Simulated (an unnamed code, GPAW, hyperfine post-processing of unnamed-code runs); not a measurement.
# Identifying a paramagnetic centre in HfO2

A crystal of HfO2 holds a paramagnetic centre. Its spectra are simulated from first-principles parameters (PBE).

Powder spectrum at 9.5 GHz, first derivative, Gaussian lines 0.29 mT wide from peak to peak, natural isotopes.

Extrema, weak ones left out (mT: height): 314.4: +0.72, 315.1: -1.00, 356.8: +0.69, 357.6: -0.99.

Powder spectrum at 130 GHz, first derivative, Gaussian lines 1 mT wide from peak to peak, natural isotopes.

Extrema, weak ones left out (mT: height): 4588.0: +0.18, 4597.4: +0.45, 4598.6: -1.00, 4630.2: +0.18, 4639.6: +0.45, 4640.9: -1.00.

ENDOR resolves, among others, these couplings (principal values, MHz): 1 × ¹H: 1188.2, 1188.3, 1190.5; 4 × ¹⁷⁷Hf: -3.3, -2.9, -2.7; 2 × ¹⁷⁷Hf: -1.0, -0.7, 0.1.

**Question.** What is the centre: which defect, spin and site?

The model behind the spectra: interstitial H atom, neutral cell (nearest atoms: 8 O + 6 Hf at 2.17 to 2.59 Å), S = 1/2, g = ⊥ 2.0106, ∥ 2.0152. The widest splitting, about 42 mT, comes from 1 × ¹H (I = 1/2), which makes 2 lines. Other centres could give a similar pattern.

Measured cost of this study's runs, whether or not they are used above (PBE, spin-polarised, Hf8HO16, 25 atoms), on shared hosts:

| program | run | k-mesh | cutoff | hardware | wall time |
| --- | --- | --- | --- | --- | --- |
| unnamed code | relaxation of atoms and fields at the nuclei | 2×2×2 | 420 eV | 4 threads of Intel Xeon Platinum 8488C (Sapphire Rapids) | 33 s |
| unnamed code | SCF and fields at the nuclei | 2×2×2 | 420 eV | 4 threads of Intel Xeon Platinum 8488C (Sapphire Rapids) | 16 s |

[Hosts, paths, dates, database ids (printed as entryN), source tags and the programs' standing remarks are cut or masked in the printed files.]
